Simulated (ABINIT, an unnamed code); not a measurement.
# BAs (F-43m): elastic constants by linear response, part 3 of 3

How stiff is BAs (F-43m), and how do its ions respond?

ABINIT 10.8.3; DFT LDA, scalar-relativistic, plane waves, PseudoDojo norm-conserving pseudopotentials.

So far. Step 6 (Linear response at Γ): The acoustic modes at Γ come out as far as 1.3 cm⁻¹ from zero, where they should vanish, a small numerical error; the Born charges miss their sum rule by 2.7e-5 e, which is good. Step 7 (Modes with the sum rule): The rule moves no optical mode by more than 0.1 cm⁻¹.

### Step 8. Finite strains in the unnamed code

Finite strains of the cell give the same constants by another road.

This step: DFT LDA, scalar-relativistic, plane waves, PseudoDojo norm-conserving pseudopotentials (unnamed code).

The input, input.yaml:

```yaml
crystal:
  lattice:
    - [-2.3660490213, 0.0, 2.3660490213]
    - [0.0, 2.3660490213, 2.3660490213]
    - [-2.3660490213, 2.3660490213, 0.0]
  atoms:
    - { symbol: B, position: [0.0, 0.0, 0.0] }
    - { symbol: As, position: [0.25, 0.25, 0.25] }
kpoints:
  mp_grid: { grid: [12, 12, 12] }
hamiltonian:
  xc: lda
  pseudopotentials: { kind: nc, accuracy: standard }
scf:
  occupations: { method: fixed }
output:
  forces: true
  stress: true
  eigenvalues: true
basis:
  ecutwfc: 1142.878
elastic:
  mode: relaxed_ion
```

Command:

```bash
$ dft run input.yaml --threads 8 --pin off --max-ram 16384MiB --backend cpu --events-out ev --progress --plain --runs-dir out
```

Log:

```text
Engine: dft, aarch64-unknown-linux-gnu
Pseudopotentials: kind: nc
Pseudopotential: B, nc, valence charge 3, recommended cutoff 1034.032677 eV (normal), B.nc.paw (PseudoDojo's, or run here from an input of PseudoDojo's; its table is named by hamiltonian.pseudopotentials.accuracy)
Pseudopotential: As, nc, valence charge 15, recommended cutoff 1088.45545 eV (normal), As.nc.paw (PseudoDojo's, or run here from an input of PseudoDojo's; its table is named by hamiltonian.pseudopotentials.accuracy)
Functional definition: SPW92
  exchange = slater_x
  correlation = pw_c
Crystal: 2 atoms, lattice volume = 26.491 Å³
Basis set: ecut = 1142.878 eV, 2277 PW (Γ)
Bands: 13, of which v1, the nominal top of the filled ones, is band 9 counted from 1 (8 counted from 0)
Symmetry: 24 space group operations
Space group: F-43m (ITA 216), of the structure as read, at distance tolerance 3.0e-5 Å
k-points: 72 of 1728 (time reversal used)
Non-local potential: B, projectors of the file, l = 0: 2, l = 1: 2
Non-local potential: As, projectors of the file, l = 0: 2, l = 1: 2, l = 2: 2
Initial density: superposition of atomic densities (chi_scale 0.1, normalization cell, long waves kept (reshape's long-wave potential 0.00 eV rms))
Initial wavefunctions: pseudopotential atomic-orbital guess
Functional: x = slater, c = lda
SCF iter   1: F=—  HF=-2965.080929 eV  |F-HF|=—  |Δ(HF+E_count)|=         —  Δρ=8.33e-2  dr2=2.39e0  ethr=3.10e-3  ⟨swp⟩=4.3  Hψ=4834  notcnv=0  defer=125
preconditioner: auto → none  [insulator: Δε(μ)=1.837 eV  Ē_g=12.651 eV  n_scr=8 (ndim 8)  ℏωp=20.4 eV  f_vac=0.000  ε∞_Penn≈3.6]
SCF iter   2: F=—  HF=-2964.332397 eV  |F-HF|=—  |Δ(HF+E_count)|=   7.49e-1  Δρ=2.65e-2  dr2=1.61e-1  ethr=3.10e-3  ⟨swp⟩=3.0  Hψ=2096  notcnv=0  defer=121
SCF iter   3: F=—  HF=-2964.288789 eV  |F-HF|=—  |Δ(HF+E_count)|=   4.36e-2  Δρ=1.11e-2  dr2=2.03e-2  ethr=8.96e-4  ⟨swp⟩=2.6  Hψ=1336  notcnv=0  defer=135
SCF iter   4: F=—  HF=-2964.284201 eV  |F-HF|=—  |Δ(HF+E_count)|=   4.59e-3  Δρ=3.18e-3  dr2=1.69e-3  ethr=1.13e-4  ⟨swp⟩=2.0  Hψ=1118  notcnv=0  defer=135
SCF iter   5: F=—  HF=-2964.283862 eV  |F-HF|=—  |Δ(HF+E_count)|=   3.38e-4  Δρ=3.66e-4  dr2=1.87e-5  ethr=9.39e-6  ⟨swp⟩=2.8  Hψ=1401  notcnv=0  defer=135
SCF iter   6: F=—  HF=-2964.283860 eV  |F-HF|=—  |Δ(HF+E_count)|=   2.94e-6  Δρ=5.61e-5  dr2=4.60e-7  ethr=1.04e-7  ⟨swp⟩=2.0  Hψ=1528  notcnv=0  defer=121
SCF iter   7: F=—  HF=-2964.283863 eV  |F-HF|=—  |Δ(HF+E_count)|=   3.11e-6  Δρ=1.03e-5  dr2=1.45e-8  ethr=2.56e-9  ⟨swp⟩=2.4  Hψ=1393  notcnv=0  defer=76
SCF iter   8: F=—  HF=-2964.283863 eV  |F-HF|=—  |Δ(HF+E_count)|=   5.37e-9  Δρ=1.40e-6  dr2=1.31e-10  ethr=8.08e-11  ⟨swp⟩=2.2  Hψ=1461  notcnv=0  defer=76
SCF iter   9: F=—  HF=-2964.283863 eV  |F-HF|=—  |Δ(HF+E_count)|=  3.27e-11  Δρ=1.52e-7  dr2=2.09e-12  ethr=7.29e-13 (applied; sched 1.00e-12)  ⟨swp⟩=2.2  Hψ=1552  notcnv=0  defer=76
SCF iter  10: F=-2964.283863 eV  HF=-2964.283863 eV  |F-HF|=0.00e0  |Δ(HF+E_count)|=  4.55e-13  Δρ=2.63e-8  dr2=3.62e-14  ethr=1.00e-12  ⟨swp⟩=7.5  Hψ=4678  notcnv=0
SCF 1 converged in 10 iterations: F = -2964.283863 eV  dr2 = 3.62e-14
Crystal: 2 atoms, lattice volume = 26.385 Å³
Symmetry: 8 space group operations
k-points: 163 of 1728 (time reversal used)
Initial density: handed on by an earlier stage of this run
Initial wavefunctions: those handed on with the density
iter 1 solved again at ethr=1.02e-6 eV; its pass at ethr=3.10e-3 eV (dr2=1.83e-4 eV) is discarded
SCF iter   1: F=—  HF=-2964.283537 eV  |F-HF|=—  |Δ(HF+E_count)|=         —  Δρ=7.16e-4  dr2=1.88e-4  ethr=1.02e-6  ⟨swp⟩=2.3  Hψ=13611  notcnv=0  defer=280
preconditioner: auto → none  [insulator: Δε(μ)=1.061 eV  Ē_g=12.613 eV  n_scr=8 (ndim 8)  ℏωp=20.4 eV  f_vac=0.000  ε∞_Penn≈3.6]
SCF iter   2: F=—  HF=-2964.283482 eV  |F-HF|=—  |Δ(HF+E_count)|=   5.57e-5  Δρ=1.84e-4  dr2=9.44e-6  ethr=1.02e-6  ⟨swp⟩=2.0  Hψ=2643  notcnv=0  defer=232
SCF iter   3: F=—  HF=-2964.283479 eV  |F-HF|=—  |Δ(HF+E_count)|=   2.79e-6  Δρ=7.44e-5  dr2=1.08e-6  ethr=5.24e-8  ⟨swp⟩=2.0  Hψ=2692  notcnv=0  defer=46
SCF iter   4: F=—  HF=-2964.283479 eV  |F-HF|=—  |Δ(HF+E_count)|=   1.95e-7  Δρ=1.86e-5  dr2=5.45e-8  ethr=5.99e-9  ⟨swp⟩=1.4  Hψ=2329  notcnv=0  defer=8
SCF iter   5: F=—  HF=-2964.283479 eV  |F-HF|=—  |Δ(HF+E_count)|=   2.46e-9  Δρ=1.75e-6  dr2=4.47e-10  ethr=3.03e-10  ⟨swp⟩=1.7  Hψ=2448  notcnv=0  defer=8
SCF iter   6: F=—  HF=-2964.283479 eV  |F-HF|=—  |Δ(HF+E_count)|=  1.18e-10  Δρ=1.22e-7  dr2=1.87e-12  ethr=2.49e-12  ⟨swp⟩=2.6  Hψ=3723  notcnv=0  defer=8
SCF iter   7: F=-2964.283479 eV  HF=-2964.283479 eV  |F-HF|=9.09e-13  |Δ(HF+E_count)|=  2.73e-12  Δρ=1.96e-8  dr2=3.42e-14  ethr=1.00e-12  ⟨swp⟩=5.3  Hψ=7838  notcnv=0
SCF 2 converged in 7 iterations: F = -2964.283479 eV  dr2 = 3.42e-14
Crystal: 2 atoms, lattice volume = 26.597 Å³
Basis set: ecut = 1142.878 eV, 2309 PW (Γ)
iter 1 solved again at ethr=6.38e-11 eV; its pass at ethr=3.10e-3 eV (dr2=1.15e-8 eV) is discarded
SCF iter   1: F=—  HF=-2964.283479 eV  |F-HF|=—  |Δ(HF+E_count)|=         —  Δρ=5.47e-6  dr2=8.50e-9  ethr=6.38e-11  ⟨swp⟩=3.3  Hψ=12943  notcnv=0  defer=175
preconditioner: auto → none  [insulator: Δε(μ)=1.095 eV  Ē_g=12.548 eV  n_scr=8 (ndim 8)  ℏωp=20.4 eV  f_vac=0.000  ε∞_Penn≈3.6]
SCF iter   2: F=—  HF=-2964.283479 eV  |F-HF|=—  |Δ(HF+E_count)|=   2.18e-9  Δρ=1.95e-6  dr2=6.44e-10  ethr=4.72e-11  ⟨swp⟩=2.0  Hψ=2617  notcnv=0  defer=175
SCF iter   3: F=—  HF=-2964.283479 eV  |F-HF|=—  |Δ(HF+E_count)|=  6.68e-11  Δρ=8.82e-7  dr2=9.89e-11  ethr=3.58e-12  ⟨swp⟩=2.3  Hψ=2670  notcnv=0  defer=175
SCF iter   4: F=—  HF=-2964.283479 eV  |F-HF|=—  |Δ(HF+E_count)|=  1.27e-11  Δρ=1.38e-7  dr2=1.74e-12  ethr=5.49e-13 (applied; sched 1.00e-12)  ⟨swp⟩=2.0  Hψ=2661  notcnv=0  defer=175
SCF iter   5: F=-2964.283479 eV  HF=-2964.283479 eV  |F-HF|=9.09e-13  |Δ(HF+E_count)|=  9.09e-13  Δρ=6.52e-9  dr2=4.29e-15  ethr=1.00e-12  ⟨swp⟩=3.6  Hψ=8411  notcnv=0
SCF 3 converged in 5 iterations: F = -2964.283479 eV  dr2 = 4.29e-15
Crystal: 2 atoms, lattice volume = 26.544 Å³
SCF iter   1: F=—  HF=-2964.283766 eV  |F-HF|=—  |Δ(HF+E_count)|=         —  Δρ=3.02e-7  dr2=1.16e-12  ethr=1.00e-12  ⟨swp⟩=7.4  Hψ=14209  notcnv=0  defer=194
preconditioner: auto → none  [insulator: Δε(μ)=1.108 eV  Ē_g=12.564 eV  n_scr=8 (ndim 8)  ℏωp=20.4 eV  f_vac=0.000  ε∞_Penn≈3.6]
SCF iter   2: F=—  HF=-2964.283766 eV  |F-HF|=—  |Δ(HF+E_count)|=  1.82e-12  Δρ=1.49e-7  dr2=2.39e-13  ethr=6.43e-15 (applied; sched 1.00e-12)  ⟨swp⟩=1.9  Hψ=4524  notcnv=0  defer=194
[...]
SCF iter   6: F=-2964.283656 eV  HF=-2964.283656 eV  |F-HF|=4.55e-13  |Δ(HF+E_count)|=  4.55e-13  Δρ=2.84e-8  dr2=9.79e-14  ethr=1.00e-12  ⟨swp⟩=5.0  Hψ=13191  notcnv=0
SCF 8 converged in 6 iterations: F = -2964.283656 eV  dr2 = 9.79e-14
relax step   3: F+E_penalty+E_count = -2964.28365556 eV  Δ(F+E_penalty+E_count) = -3.629e-6 eV  max|allowed force component| = 7.716e-9 eV/Å  Δτ_max = 0.0003 Å  (6 SCF iters, accepted)
[...]
relax step   1: F+E_penalty+E_count = -2964.28380338 eV  Δ(F+E_penalty+E_count) = +0.000e0 eV  max|allowed force component| = 1.540e-2 eV/Å  Δτ_max = 0.0000 Å  (9 SCF iters, accepted)
[...]
relax step   2: F+E_penalty+E_count = -2964.28381034 eV  Δ(F+E_penalty+E_count) = -6.960e-6 eV  max|allowed force component| = 3.802e-7 eV/Å  Δτ_max = 0.0005 Å  (7 SCF iters, accepted)
[...]
relax step   1: F+E_penalty+E_count = -2964.28380338 eV  Δ(F+E_penalty+E_count) = +0.000e0 eV  max|allowed force component| = 1.540e-2 eV/Å  Δτ_max = 0.0000 Å  (9 SCF iters, accepted)
[...]
relax step   2: F+E_penalty+E_count = -2964.28381034 eV  Δ(F+E_penalty+E_count) = -6.960e-6 eV  max|allowed force component| = 9.807e-12 eV/Å  Δτ_max = 0.0005 Å  (7 SCF iters, accepted)
[...]
relax step   1: F+E_penalty+E_count = -2964.28362772 eV  Δ(F+E_penalty+E_count) = +0.000e0 eV  max|allowed force component| = 3.081e-2 eV/Å  Δτ_max = 0.0000 Å  (9 SCF iters, accepted)
iter 1 solved again at ethr=1.37e-8 eV; its pass at ethr=3.10e-3 eV (dr2=2.46e-6 eV) is discarded
SCF iter   1: F=—  HF=-2964.283655 eV  |F-HF|=—  |Δ(HF+E_count)|=         —  Δρ=1.31e-4  dr2=2.68e-6  ethr=1.37e-8  ⟨swp⟩=2.8  Hψ=21721  notcnv=0  defer=554
SCF iter   2: F=—  HF=-2964.283653 eV  |F-HF|=—  |Δ(HF+E_count)|=   2.18e-6  Δρ=5.32e-5  dr2=3.03e-7  ethr=1.37e-8  ⟨swp⟩=2.0  Hψ=4234  notcnv=0  defer=7
SCF iter   3: F=—  HF=-2964.283656 eV  |F-HF|=—  |Δ(HF+E_count)|=   2.45e-6  Δρ=9.50e-6  dr2=7.70e-9  ethr=1.68e-9  ⟨swp⟩=1.8  Hψ=4187  notcnv=0  defer=2
SCF iter   4: F=—  HF=-2964.283656 eV  |F-HF|=—  |Δ(HF+E_count)|=  6.08e-10  Δρ=1.63e-6  dr2=4.08e-10  ethr=4.28e-11  ⟨swp⟩=2.3  Hψ=5970  notcnv=0  defer=2
SCF iter   5: F=—  HF=-2964.283656 eV  |F-HF|=—  |Δ(HF+E_count)|=  1.66e-10  Δρ=2.64e-7  dr2=5.34e-12  ethr=2.27e-12  ⟨swp⟩=2.3  Hψ=5779  notcnv=0  defer=2
SCF iter   6: F=—  HF=-2964.283656 eV  |F-HF|=—  |Δ(HF+E_count)|=  4.55e-13  Δρ=5.81e-8  dr2=7.90e-13  ethr=2.97e-14 (applied; sched 1.00e-12)  ⟨swp⟩=2.1  Hψ=6107  notcnv=0  defer=2
SCF iter   7: F=-2964.283656 eV  HF=-2964.283656 eV  |F-HF|=1.36e-12  |Δ(HF+E_count)|=  4.55e-13  Δρ=2.02e-8  dr2=6.01e-14  ethr=1.00e-12  ⟨swp⟩=3.0  Hψ=14687  notcnv=0
SCF 17 converged in 7 iterations: F = -2964.283656 eV  dr2 = 6.01e-14
relax step   2: F+E_penalty+E_count = -2964.28365556 eV  Δ(F+E_penalty+E_count) = -2.784e-5 eV  max|allowed force component| = 6.616e-7 eV/Å  Δτ_max = 0.0009 Å  (7 SCF iters, accepted)
iter 1 solved again at ethr=1.00e-12 eV; its pass at ethr=3.10e-3 eV (dr2=6.29e-14 eV) is discarded
SCF iter   1: F=—  HF=-2964.283656 eV  |F-HF|=—  |Δ(HF+E_count)|=         —  Δρ=2.02e-8  dr2=5.97e-14  ethr=1.00e-12  ⟨swp⟩=2.0  Hψ=20119  notcnv=0
SCF iter   2: F=-2964.283656 eV  HF=-2964.283656 eV  |F-HF|=4.55e-13  |Δ(HF+E_count)|=  2.73e-12  Δρ=6.36e-9  dr2=2.83e-15  ethr=1.00e-12  ⟨swp⟩=5.0  Hψ=13157  notcnv=0
SCF 18 converged in 2 iterations: F = -2964.283656 eV  dr2 = 2.83e-15
SCF converged after 10 iterations
Free energy (F): -2964.283863 eV
Harris-Foulkes:  -2964.283863 eV  (|F-HF|=0.00e0)
Internal energy: -2964.283863 eV  (E = F + TS)
E sigma→0 (E₀):  -2964.283863 eV
Fermi energy:    11.521412 eV
--- Per-component energies (eV) ---
  E_band       = -205.961017
  E_kinetic    = 2127.932000
  E_local      = -2116.456332  (includes V_loc(G=0)·N_el)
  E_nonlocal   = -1384.108048
  E_hartree    = 821.051948
  E_xc         = -670.552891
  E_vxc        = -475.432539  (∫ρ·V_xc dr)
  E_ewald      = -1742.150540
  E_smearing   = -0.000000  (= −TS)
  E_closure    = -0.000000  (closes the sum)
  Σ components = -2964.283863   (vs F -2964.283863, Δ=0.00e0)
--- Forces (eV/Å), atoms counted from 1 ---
  atom   1  B     -0.00000000    -0.00000000     0.00000000
  atom   2  As     0.00000000     0.00000000     0.00000000
  max |Σ_I F_I| component: 1.31e-16 eV/Å
--- Stress (GPa, compression-positive) ---
        0.001417      -0.000000       0.000000
        0.000000       0.001417       0.000000
        0.000000       0.000000       0.001417
  P = ⅓ Tr σ = 0.0014 GPa (0.014 kbar)
--- Band table (eV; the first three rows and the last of 72) ---
  k-point 0: bands = [... 5 lower, -4.1298, 11.5214, 11.5214, 11.5214, 14.8235, 14.8235, 14.8235, 16.5361]
  k-point 1: bands = [... 5 lower, -4.0132, 10.4762, 11.2963, 11.2963, 14.9991, 15.1191, 15.1191, 17.1243]
  k-point 2: bands = [... 5 lower, -3.6671, 8.5290, 10.8217, 10.8217, 14.9223, 15.7310, 15.7310, 18.3844]
  k-point 71: bands = [... 5 lower, 0.3032, 3.4677, 5.8549, 6.1556, 16.7469, 17.5457, 18.3095, 18.7635]
--- Elastic constants: 2 strain directions × 4 members + reference (group order 24) ---
  dense FFT box of the reference and of every strained cell: 40×40×40
  strains applied: 11, 23; error gains: componentwise 1.00 (the most a stress slope's error grows in a printed constant), spectral 1.73 (1 for all six strains in a standard setting)
  C = ∂σ_k/∂η_j (tension-positive GPa; Voigt order 11 22 33 23 13 12):
       289.543     75.314     75.314     -0.000      0.000      0.000
        75.314    289.543     75.314     -0.000      0.000      0.000
        75.314     75.314    289.543     -0.000      0.000      0.000
         0.000      0.000     -0.000    156.115      0.000      0.000
         0.000      0.000     -0.000     -0.000    156.115     -0.000
         0.000     -0.000     -0.000     -0.000     -0.000    156.115
  reference stress σ⁰ (GPa):     -0.001     -0.001     -0.001     -0.000     -0.000     -0.000
  C* (energy form; C + prestress term) asymmetry max|C*_kj − C*_jk| = 2.842e-14 GPa — a small one proves nothing (zero by symmetry where the batch's group is 432, −43m or m−3m); a large one is finite-difference/SCF noise where every solve meets its electron count
  moduli (Voigt/Reuss/Hill, GPa): K = 146.72/146.72/146.72   G = 136.51/131.97/134.24   E = 308.61   ν = 0.149
  mechanically stable: yes (min eigenvalue of sym C = 156.11 GPa)
  strain η (Voigt 11):  stress-route row diagonal C_11 = 289.54 GPa, energy-path curvature d²(F+E_count+ΔE)/dδ²/Ω₀ = 289.54 GPa
    cells at ±δ against ±2δ: C11 289.54 and 289.53 GPa, apart by 0.00 % of the column's largest entry
         δ    σ_11 (GPa)             F (eV)   n_scf  n_hpsi   n_pw
    -4.000e-3      -1.1650       -2964.2834788       7   36781   2332   relax 0 steps, max|allowed force component| 2.60e-17 eV/Å
    -2.000e-3      -0.5819       -2964.2837667       3   26870   2337   relax 0 steps, max|allowed force component| 1.21e-17 eV/Å
     2.000e-3       0.5763       -2964.2837656       3   26959   2357   relax 0 steps, max|allowed force component| 2.08e-17 eV/Å
     4.000e-3       1.1512       -2964.2834790       5   30801   2361   relax 0 steps, max|allowed force component| 2.78e-17 eV/Å
  strain η (Voigt 23):  stress-route row diagonal C_44 = 156.11 GPa, energy-path curvature d²(F+E_count+ΔE)/dδ²/Ω₀ = 156.11 GPa
    cells at ±δ against ±2δ: C44 156.11 and 156.11 GPa, apart by 0.00 % of the column's largest entry
         δ    σ_23 (GPa)             F (eV)   n_scf  n_hpsi   n_pw
    -4.000e-3      -0.6245       -2964.2836556       2   35877   2337   relax 3 steps, max|allowed force component| 7.72e-9 eV/Å
    -2.000e-3      -0.3122       -2964.2838103       2   34980   2343   relax 2 steps, max|allowed force component| 3.80e-7 eV/Å
     2.000e-3       0.3122       -2964.2838103       2   34993   2343   relax 2 steps, max|allowed force component| 9.81e-12 eV/Å
     4.000e-3       0.6245       -2964.2836556       2   35835   2337   relax 2 steps, max|allowed force component| 6.62e-7 eV/Å
```

Wall time 58 s (8 threads of Arm Neoverse V1, shared host); peak memory 0.7 GiB.

Numbers from this step:

```yaml
pressure: 0.001417 GPa
```

The Voigt bulk modulus by finite strains is 146.7 GPa.

### Step 9. Side by side

The two runs side by side. Further quantities:

| quantity | ABINIT | unnamed code |
| --- | --- | --- |
| C11 (GPa) | 289.5 | 289.5 |
| C12 (GPa) | 75.27 | 75.31 |
| C13 (GPa) | 75.27 | 75.31 |
| C22 (GPa) | 289.5 | 289.5 |
| C23 (GPa) | 75.27 | 75.31 |
| C33 (GPa) | 289.5 | 289.5 |
| C44 (GPa) | 156.1 | 156.1 |
| C55 (GPa) | 156.1 | 156.1 |
| C66 (GPa) | 156.1 | 156.1 |

### Step 10. Outcome

- space group after relaxation: F-43m
- volume per atom: 13.2 Å³
- highest optical zone-centre mode (no LO-TO term): 700.4 cm⁻¹
- highest mode moved by the LO-TO term: 704.6 cm⁻¹
- mean high-frequency dielectric constant: 9.60
- largest Born charge in size (third of the trace): 0.538 e
- mean static dielectric constant: 9.72
- C11, C33, C44, C12 (relaxed ions): 289.5, 289.5, 156.1, 75.27 GPa
- imaginary optical modes at the zone centre (no q mesh in this session): none

BAs (F-43m) has a bulk modulus of 146.7 GPa (Voigt mean, relaxed ions). Its largest piezoelectric constant is 0.14 C/m² in size. At the LDA level the optical modes of BAs (F-43m) at the zone centre (no LO-TO term) lie at 700 cm⁻¹. Along the directions run, the highest mode that the macroscopic field moves lies at 705 cm⁻¹. Lattice motion raises the mean dielectric constant from 9.601 to 9.717. Letting the ions relax under strain lowers the stiffness by up to 21 GPa. Strain response and finite strains agree within 0.0 % of the largest constant. The Lyddane-Sachs-Teller relation holds: (ωLO/ωTO)² is 1.01 and ε₀/ε∞ is 1.01. These are harmonic frequencies at zero temperature: anharmonic shifts and linewidths and thermal expansion are left out.

[Host names and launcher messages were left out of these logs when they were recorded.]

[Logs are printed without paths, hosts, clocks, repeated set-up lines and the standing remarks that a program may print on its own settings, such as how far it seeks lower states.]

[Hosts, paths, dates, database ids (printed as entryN), source tags and the programs' standing remarks are cut or masked in the printed files.]
